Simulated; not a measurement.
## Tc (P6_3/mmc, 2 atoms in the cell): vibrational entropy S against temperature, fitted and tested on a withheld row

System: Tc (P6_3/mmc, 2 atoms in the cell), 2 Tc in the cell. Cell as run: a = 2.724, b = 2.724, c = 4.359 Å, angles 90.0, 90.0, 120.0°, 2 atoms. From the study “Tc (P6_3/mmc, 2 atoms in the cell): from the cell to its phonons”.

Method: DFT PBEsol, scalar-relativistic, plane waves, PAW. Settings shared by all rows: cutoff 500 eV, 21×21×12 k-mesh, 3×3×2 q-mesh, Methfessel-Paxton occupations, smearing width 0.2 eV, PAW set dft. The q mesh stands for a supercell only 8.2 Å across, so branches between the solved wavevectors are rough. These are harmonic frequencies at zero temperature: anharmonic shifts, linewidths and thermal expansion are left out.

Harmonic thermodynamic functions per atom, from the density of states. Interpolated from a 3×3×2 q mesh, rough between the solved points.

Results; the value marked ? is withheld:

```
temperature (K)  vibrational entropy S (J/mol-atom/K)
              0                                  0.00
             50                                  1.89
            100                                  9.23
            200                                 22.56
            300                                     ?
            400                                 38.69
            500                                 44.11
            600                                 48.58
            700                                 52.38
            800                                 55.68
            900                                 58.60
           1000                                 61.21
```

**Question.** Choose a law, fit it, and give the withheld vibrational entropy S (temperature = 300 K).

**Law.** At high temperature the harmonic entropy is S = 3R [ln(T/θ₀) + 1] + b/T², with kθ₀ the geometric mean of ħω, so S − 3R ln T is a straight line in 1/T² (3R = 24.943 J/(mol K), T in K). Only rows from 300 K up are used. In symbols, S − 3R ln T = c0 + c1 (10⁴/T²), with vibrational entropy S in J/mol-atom/K.

**Fit.** Least squares on 7 rows: the means are 0.026951 for 10⁴/T² and -110.985 for S − 3R ln T; the sums about the means are Sxx = 0.00210642 and Sxy = 0.0133799. So c1 = Sxy/Sxx = 6.352 and c0 = -110.985 − c1 × 0.026951 = -111.156.

```
temperature (K)    10⁴/T²  S − 3R ln T  computed     fit  computed − fit
            400    0.0625    -110.7575     38.69  38.688           0.002
            500      0.04    -110.9035     44.11  44.112          -0.002
            600  0.027778    -110.9812     48.58  48.582          -0.002
            700  0.020408    -111.0262     52.38  52.380           0.000
            800  0.015625    -111.0569     55.68  55.680           0.000
            900  0.012346    -111.0749     58.60  58.597           0.003
           1000      0.01    -111.0929     61.21  61.210           0.000
```

The intercept is 3R (1 − ln θ₀), so θ₀ = exp(1 − c0/3R) = 234 K, or 163 cm⁻¹.

**Prediction.** At temperature = 300 K, 10⁴/T² = 0.11111, the fit gives S − 3R ln T = -110.4502, so the law predicts 31.821 J/mol-atom/K. The computed value is 31.83 J/mol-atom/K, 0.009 above the prediction (under 0.1 % of it). The row lies beyond the fitted rows, so this is an extrapolation.

Measured cost: 2.7 min on 8 threads of Arm Neoverse V1, shared host (DFPT phonons, PBEsol, Tc, 2 atoms, k-mesh 21×21×12, cutoff 500 eV, q-mesh 3×3×2).

[Logs are printed without paths, hosts, clocks, repeated set-up lines and the standing remarks that a program may print on its own settings, such as how far it seeks lower states.]

[Hosts, paths, dates, database ids (printed as entryN), source tags and the programs' standing remarks are cut or masked in the printed files.]
